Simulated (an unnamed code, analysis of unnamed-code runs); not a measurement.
# V_O (F centre) in Li2O (Fm-3m), charge +1

One charge state (+1) of a vacancy in Li2O (Fm-3m), run in a cell of 108 host atoms with 1 O taken out.

Calculated with the unnamed code; plane-wave PAW DFT, LDA; relaxation and single points of a defect supercell at fixed charge in a uniform background.

### Step 1. The structure

The cell holds 107 atoms: 72 Li and 35 O. Cell: a = 9.533 Å, b = 9.533 Å, c = 12.711 Å, α = 60.0°, β = 60.0°, γ = 60.0°. It derives from Li2O (space group Fm-3m). Nearest the centre at fractional (0.667, 0.333, 0.500): Li43 at 1.95 Å, Li89 at 1.95 Å, Li56 at 1.95 Å, Li40 at 1.95 Å, Li76 at 1.95 Å, Li92 at 1.95 Å, Li80 at 1.95 Å, Li52 at 1.95 Å. The cell carries charge +1.

Known beforehand: the electronic dielectric constant, 2.93, and the static one, 6.74, computed on the host (DFPT, PBEsol, on the LDA cell), and a cell off the functional's own equilibrium shifts the ionic part.

The cell's shortest repeat is 9.5 Å.

Spin is on, and the cell's moment is fixed at 1 μB.

### Step 2. Relaxation, LDA

Random displacements of about 0.05 Å break the site symmetry at the start, so that the relaxation can reach a distorted minimum if there is one. Forces are taken at the zone centre alone. The cell holds 1 electron fewer than the neutral one, with a uniform background that keeps it neutral on the whole. The electron count is odd, so at least one spin is unpaired; this run locks the moment at 1 μB.

File qp1_M1.relax_smeared/input.yaml:

```yaml
crystal:
  lattice:
    - [0.0, 2.24695394, 2.24695394]
    - [2.24695394, 0.0, 2.24695394]
    - [2.24695394, 2.24695394, 0.0]
  atoms:
    - { symbol: Li, position: [0.75, 0.75, 0.75] }
    - { symbol: Li, position: [0.25, 0.25, 0.25] }
    - { symbol: O, position: [0.0, 0.0, 0.0] }
  supercell: [3, 3, 4]
  defects: [{ vacancy: 92 }]
total_charge: 1
basis:
  ecutwfc: 420
  xc_grid: 2
hamiltonian:
  xc: lda
kpoints:
  mp_grid: { grid: [1, 1, 1] }
magnetization:
  spin_polarized: true
  initial_magnetization: 1
  spin_locking: { lock_magnetization: hard }
scf:
  occupations: { method: fermi_dirac, width: 0.01 }
  max_iter: 80
output:
  forces: true
  charged_corrections: { epsilon: 2.93, static_epsilon: 6.74 }
relax:
  f_tol: 0.01
  max_steps: 80
  random_displacement: { amplitude: 0.05, seed: 7 }
checkpoint:
  write: "../qp1_M1.relax_smeared.run"
  compress: false
  write_wavefunctions: true
  write_every: 100000
```

Run with:

```bash
> dft run input.yaml --threads 4 --pin off --max-ram 7536MiB --backend cpu --events-out ev --progress --plain --runs-dir out
```

Numbers of over 12 decimals in the logs are rounded to 6 here.

What it wrote:

```text
[... repeated set-up lines and file paths are left out, and long positions are rounded to six places ...]
Engine: dft, x86_64-unknown-linux-gnu
Pseudopotentials: kind: paw
Pseudopotential: Li, paw, valence charge 3, recommended cutoff 420 eV (normal), Li.paw
Pseudopotential: O, paw, valence charge 6, recommended cutoff 420 eV (normal), O.paw
Functional definition: SPW92
  exchange = slater_x
  correlation = pw_c
Crystal: 107 atoms, lattice volume = 816.799 Å³
Basis set: ecut = 420 eV, 15989 PW (Γ), exchange–correlation on 128×128×180 points (8 copies of the dense FFT grid, shifted against one another)
Bands: 320, of which v1, the nominal top of the filled ones, is band 213 counted from 1 (212 counted from 0)
Symmetry: 1 space group operations
k-points: 1
Non-local potential: Li, projectors of the file, l = 0: 3, l = 1: 2, l = 2: 1
Non-local potential: O, projectors of the file, l = 0: 2, l = 1: 2, l = 2: 1
PAW form: soft (Blöchl's): semilocal exchange-correlation on the pseudo side does not see the compensation charge
PAW frozen core: O, regenerated for the run's functional, and the local potential with it (the file was generated under x = pbe(κ = 0.804, μ = 0.219515), c = pbe(β = 0.066725))
PAW one-centre angular grid: Li, 110 points (default); XC on 64 Gauss nodes
PAW one-centre angular grid: O, 110 points (default); XC on 64 Gauss nodes
Initial density: superposition of atomic densities (chi_scale 0.1, normalization cell, long waves kept (reshape's long-wave potential 0.46 eV rms))
Starting moments: Σ|m| = 1 μB on 107 of 107 sites
Initial wavefunctions: pseudopotential atomic-orbital guess
Functional: x = slater, c = lda
SCF iter   1: F=—  HF=-34073.782787 eV  |F-HF|=—  |Δ(HF+E_count)|=         —  Δρ=2.43e-2 (↑2.23e-2 ↓2.43e-2)  dr2=1.39e1  dr2_m=7.95e-2  M=1.000 μB ∫|m|=1.019 μB  β_m=0.30  ethr=3.10e-3  ⟨swp⟩=5.0  Hψ=2410  notcnv=0  defer=144
preconditioner: auto → Resta (q_TF=auto, 2.447 Å⁻¹)  ε∞=3.0  [insulator: Δε(μ)=0.963 eV  Ē_g=15.513 eV  σ=0.010 eV  W_gap=1.00  n_scr=210 (ndim 8)  ℏωp=21.8 eV  f_vac=0.000  D(μ)=0.00/eV (n_scr^D=0)  ε∞_Penn≈3.0]
spin=Collinear: Resta preconditioning applied to the charge; magnetization (m = ρ↑ − ρ↓) channel mixes plain (no charge-response kernel on spin).
SCF iter   2: F=—  HF=-34073.416250 eV  |F-HF|=—  |Δ(HF+E_count)|=   3.67e-1  Δρ=1.83e-2 (↑1.70e-2 ↓1.83e-2)  dr2=7.84e0  dr2_m=4.17e-2  M=1.000 μB ∫|m|=1.017 μB  β_m=0.65  ethr=3.10e-3  ⟨swp⟩=1.0  Hψ=736  notcnv=0  defer=146
SCF iter   3: F=—  HF=-34072.999836 eV  |F-HF|=—  |Δ(HF+E_count)|=   4.16e-1  Δρ=4.43e-3 (↑4.32e-3 ↓4.43e-3)  dr2=5.95e-1  dr2_m=1.93e-4  M=1.000 μB ∫|m|=1.016 μB  β_m=0.57  ethr=1.84e-3  ⟨swp⟩=2.0  Hψ=450  notcnv=0  defer=155
SCF iter   4: F=—  HF=-34072.876278 eV  |F-HF|=—  |Δ(HF+E_count)|=   1.24e-1  Δρ=1.08e-3 (↑1.03e-3 ↓1.08e-3)  dr2=2.56e-2  dr2_m=1.93e-4  M=1.000 μB ∫|m|=1.018 μB  β_m=0.78  ethr=1.40e-4  ⟨swp⟩=2.0  Hψ=877  notcnv=0  defer=203
SCF iter   5: F=—  HF=-34072.894754 eV  |F-HF|=—  |Δ(HF+E_count)|=   1.85e-2  Δρ=3.96e-4 (↑3.91e-4 ↓3.96e-4)  dr2=4.04e-3  dr2_m=5.61e-6  M=1.000 μB ∫|m|=1.015 μB  β_m=0.74  ethr=6.02e-6  ⟨swp⟩=2.0  Hψ=708  notcnv=0  defer=203
SCF iter   6: F=—  HF=-34072.894943 eV  |F-HF|=—  |Δ(HF+E_count)|=   1.89e-4  Δρ=3.04e-4 (↑2.99e-4 ↓3.04e-4)  dr2=2.26e-3  dr2_m=5.95e-7  M=1.000 μB ∫|m|=1.015 μB  β_m=0.59  ethr=9.50e-7  ⟨swp⟩=2.0  Hψ=728  notcnv=0  defer=203
SCF iter   7: F=—  HF=-34072.895002 eV  |F-HF|=—  |Δ(HF+E_count)|=   5.88e-5  Δρ=3.46e-5 (↑3.35e-5 ↓3.46e-5)  dr2=3.04e-5  dr2_m=3.59e-7  M=1.000 μB ∫|m|=1.015 μB  β_m=0.77  ethr=5.31e-7  ⟨swp⟩=2.0  Hψ=817  notcnv=0  defer=203
SCF iter   8: F=—  HF=-34072.895021 eV  |F-HF|=—  |Δ(HF+E_count)|=   1.95e-5  Δρ=1.24e-5 (↑1.24e-5 ↓1.22e-5)  dr2=3.89e-6  dr2_m=1.15e-8  M=1.000 μB ∫|m|=1.015 μB  β_m=0.68  ethr=7.15e-9  ⟨swp⟩=2.0  Hψ=702  notcnv=0  defer=203
SCF iter   9: F=-34072.895020 eV  HF=-34072.895021 eV  |F-HF|=1.49e-7  |Δ(HF+E_count)|=   4.96e-7  Δρ=3.86e-6 (↑3.78e-6 ↓3.86e-6)  dr2=3.65e-7  dr2_m=4.01e-9  M=1.000 μB ∫|m|=1.015 μB  ethr=5.88e-10  ⟨swp⟩=3.0  Hψ=1332  notcnv=0
SCF 1 converged in 9 iterations: F = -34072.895020 eV  dr2 = 3.65e-7
  greatest PAW one-centre occupation: 1.001 electrons in one spin orbital (limit 2), on the Li atom at site 46 (counted from 0), in its partial waves of l = 0
relax step   1: F+E_penalty+E_count = -34072.89502045 eV  Δ(F+E_penalty+E_count) = +0.000e0 eV  max|allowed force component| = 1.276e0 eV/Å  Δτ_max = 0.0000 Å  (9 SCF iters, dr2 threshold 2.50e-6 eV, accepted)
[... the SCF cycles and remarks between the steps are left out from here to the last step ...]
relax step   2: F+E_penalty+E_count = -34074.33477014 eV  Δ(F+E_penalty+E_count) = -1.440e0 eV  max|allowed force component| = 7.321e-1 eV/Å  Δτ_max = 0.1163 Å  (6 SCF iters, dr2 threshold 1.00e-4 eV, accepted)
relax step   3: F+E_penalty+E_count = -34075.02021364 eV  Δ(F+E_penalty+E_count) = -6.854e-1 eV  max|allowed force component| = 5.561e-2 eV/Å  Δτ_max = 0.0977 Å  (6 SCF iters, dr2 threshold 3.35e-5 eV, accepted)
relax step   4: F+E_penalty+E_count = -34075.02802232 eV  Δ(F+E_penalty+E_count) = -7.809e-3 eV  max|allowed force component| = 8.488e-3 eV/Å  Δτ_max = 0.0146 Å  (6 SCF iters, dr2 threshold 1.93e-7 eV, accepted)
iter 1 solved again at ethr=1.71e-11 eV; its pass at ethr=3.10e-3 eV (dr2=7.25e-8 eV) is discarded
SCF iter   1: F=—  HF=-34075.028022 eV  |F-HF|=—  |Δ(HF+E_count)|=         —  Δρ=2.13e-6 (↑1.96e-6 ↓2.13e-6)  dr2=7.22e-8  dr2_m=4.45e-10  M=1.000 μB ∫|m|=1.013 μB  β_m=0.30  ethr=1.71e-11  ⟨swp⟩=1.0  Hψ=1776  notcnv=0  defer=202
SCF iter   2: F=-34075.028022 eV  HF=-34075.028022 eV  |F-HF|=9.58e-9  |Δ(HF+E_count)|=   7.85e-9  Δρ=1.49e-6 (↑1.36e-6 ↓1.49e-6)  dr2=3.68e-8  dr2_m=2.50e-10  M=1.000 μB ∫|m|=1.013 μB  ethr=1.70e-11  ⟨swp⟩=2.0  Hψ=1073  notcnv=0
SCF 5 converged in 2 iterations: F = -34075.028022 eV  dr2 = 3.68e-8
relax step   5: F+E_penalty+E_count = -34075.02802233 eV  Δ(F+E_penalty+E_count) = -8.222e-9 eV  max|allowed force component| = 8.485e-3 eV/Å  Δτ_max = 0.0000 Å  (2 SCF iters, accepted)
NSCF: frozen V_eff on 1 k-points
the band table was solved once a step of the walk had ended and its energy, with any forces and stress, was formed, with the checks that follow a solve (2820 applications of the Hamiltonian). They found nothing against the state; [...]
SCF converged after 2 iterations
Magnetization: 1.0000 μB (213.0000 up, 212.0000 down)
Absolute magnetization: 1.0141 μB (∫|ρ↑−ρ↓|, with the PAW one-centre terms)
Spin contamination: 0.0014 ħ² per cell (⟨S²⟩ above its minimum at these occupations)
Per-site moments (μB) at R_I (Å): [(0.000189897, 0.800545), (1.98387618439356e-5, 0.798172), (-9.909131875894365e-6, 0.792934), [... 104 left out ...]
Free energy (F): -34075.028022 eV
Harris-Foulkes:  -34075.028022 eV  (|F-HF|=9.58e-9)
Internal energy: -34075.028022 eV  (E = F + TS)
E sigma→0 (E₀):  -34075.028022 eV
Fermi energy:    5.505107 (↑ 6.780418, ↓ 4.547113) eV
--- Per-component energies (eV) ---
  E_band       = -5996.067687
  E_kinetic    = 7851.733942
  E_local      = -19983.037785  (includes V_loc(G=0)·N_el)
  E_nonlocal   = -607.430357
  E_hartree    = 6619.608024
  E_xc         = -3385.394008
  E_vxc        = -4369.642489  (∫ρ·V_xc dr)
  E_paw        = -6496.351230  (= ΣΔE_a)
  E_vpaw       = -2126.995112  (= ΣTr[D̂ρ^β])
  E_aug_tail   = 0.089009  (compensation charges beyond the density's cutoff)
  E_ewald      = -18077.637868
  E_core_change = 3.392252  (= ΣΔE_core)
  E_smearing   = -0.000000  (= −TS)
  E_closure    = -0.000000  (closes the sum)
  E_deformation_potential = 18.693385  (in the stress; not in F)
  Σ components = -34075.028022   (vs F -34075.028022, Δ=0.00e0)
--- Forces (eV/Å), atoms counted from 1 ---
  atom   1  Li     0.00375152    -0.00068024    -0.00407517
  atom   2  Li    -0.00082268    -0.00095394     0.00236541
  [... 6 atoms left out ...]
  atom   9  O      0.00041351    -0.00025235    -0.00119443
  [... 8 atoms left out ...]
  atom  18  O      0.00107328     0.00143522    -0.00025982
  [... 21 atoms left out ...]
  atom  40  Li     0.00038866     0.00373386    -0.00472509
  [... 2 atoms left out ...]
  atom  43  Li     0.00444434    -0.00052479    -0.00343478
  [... 8 atoms left out ...]
  atom  52  Li     0.00140901     0.00325186    -0.00463384
  [... 3 atoms left out ...]
  atom  56  Li    -0.00185411    -0.00440294     0.00413129
  [... 19 atoms left out ...]
  atom  76  Li     0.00068478     0.00094111    -0.00207750
  [... 3 atoms left out ...]
  atom  80  Li    -0.00278001    -0.00148596     0.00336462
  [... 8 atoms left out ...]
  atom  89  Li    -0.00045973    -0.00148105     0.00409400
  [... 2 atoms left out ...]
  atom  92  Li    -0.00159520    -0.00116028     0.00591031
  [... 15 atoms left out ...]
  max |Σ_I F_I| component: 8.65e-6 eV/Å
--- Charged-cell corrections in eV (Makov–Payne, q = +1.000 e, ε = 6.740) ---
  F (periodic)     = -34075.028022  (uncorrected; the corrections below are reported, never added to it)
  E_corr1          = +0.324810  (monopole, q²α_M/2εL)
  F Makov-Payne    = -34074.703212  (F + E_corr1; no measured alignment; for a localised charge, not one spread in a band: unchecked)
  no potential alignment in this run, which stands beside a crystal: run the host's input off dft write-host-input, and read the two finished runs by dft place-levels (neither reads a slab, a wire or a sheet, whose cell leaves a vacuum)
--- Band table (eV) ---
  k-point 0 ↑: bands = ["-38.8156", "-38.7704", "-38.7682", "-38.7678", [... 312 left out ...] "16.5802", "16.6391", "16.6442", "16.6657"]
  k-point 0 ↓: bands = ["-38.7881", "-38.7423", "-38.7407", "-38.7397", [... 312 left out ...] "16.5916", "16.6459", "16.6484", "16.6843"]
--- Relaxed structure (5 steps of the walk, 5 accepted, 0 SCFs on fresh bases) ---
  F+E_penalty+E_count = -34075.02802233 eV   max|allowed force component| = 8.485e-3 eV/Å
  atoms:
    - { symbol: Li, position: [0.250513, 0.250319, 0.187079] }
    - { symbol: Li, position: [0.084082, 0.083987, 0.060409] }
    [... 6 atoms left out ...]
    - { symbol: O, position: [-0.000506, 0.000539, 0.500029] }
    [... 8 atoms left out ...]
    - { symbol: O, position: [-0.000946, 0.333603, 0.250484] }
    [... 21 atoms left out ...]
    - { symbol: Li, position: [0.575246, 0.242674, 0.431866] }
    [... 2 atoms left out ...]
    - { symbol: Li, position: [0.575552, 0.242851, 0.704480] }
    [... 8 atoms left out ...]
    - { symbol: Li, position: [0.575160, 0.606955, 0.431762] }
    [... 3 atoms left out ...]
    - { symbol: Li, position: [0.393247, 0.424783, 0.568256] }
    [... 19 atoms left out ...]
    - { symbol: Li, position: [0.939344, 0.242630, 0.431814] }
    [... 3 atoms left out ...]
    - { symbol: Li, position: [0.757416, 0.060590, 0.568259] }
    [... 8 atoms left out ...]
    - { symbol: Li, position: [0.757039, 0.424540, 0.295558] }
    [... 2 atoms left out ...]
    - { symbol: Li, position: [0.757297, 0.424759, 0.568164] }
    [... 15 atoms left out ...]
```

Run time: 23 s. Hardware: 4 threads of Intel Xeon 6975P-C (Granite Rapids), shared host; peak memory 1.8 GiB; 84 s of CPU time.

Step by step:

```
step  energy less that of the first step (eV)  largest force component (eV/Å)
   1                                   0.0000                          1.2763
   2                                  -1.4397                          0.7321
   3                                  -2.1252                          0.0556
   4                                  -2.1330                          0.0085
   5                                  -2.1330                          0.0085
```

The atoms that moved most (Å, from the sites as typed, ahead of the random displacement, the mean shift of all atoms taken out):

```
atom      dx      dy      dz  length
Li52   0.105  -0.104   0.104   0.181
Li80  -0.104   0.104  -0.103   0.180
Li76  -0.104   0.104   0.103   0.179
Li56   0.104  -0.104  -0.103   0.179
Li40  -0.103  -0.103  -0.104   0.179
Li92   0.103   0.102   0.104   0.178
Li89  -0.102  -0.103   0.100   0.176
Li43   0.102   0.102  -0.101   0.176
```

The largest force component ends at 0.0085 eV/Å, within the tolerance of 0.01 eV/Å. The energy fell by 2.13 eV, counted from the randomly displaced start.

The atoms nearest to the centre after the run:

```
atom  distance (Å)
Li89         2.122
Li43         2.122
Li76         2.122
Li80         2.123
Li40         2.124
Li92         2.124
Li56         2.128
Li52         2.130
```

[end of part 1 of 2]

[Logs are printed without paths, hosts, clocks, repeated set-up lines and the standing remarks that a program may print on its own settings, such as how far it seeks lower states.]

[Hosts, paths, dates, database ids (printed as entryN), source tags and the programs' standing remarks are cut or masked in the printed files.]

[A defect's name tells the site on which it was built; relaxed atoms can leave that site.]

[For some hosts the program warned that the k-mesh of the response run may be too coarse for force constants and the static dielectric constant; such warnings are not shown here.]
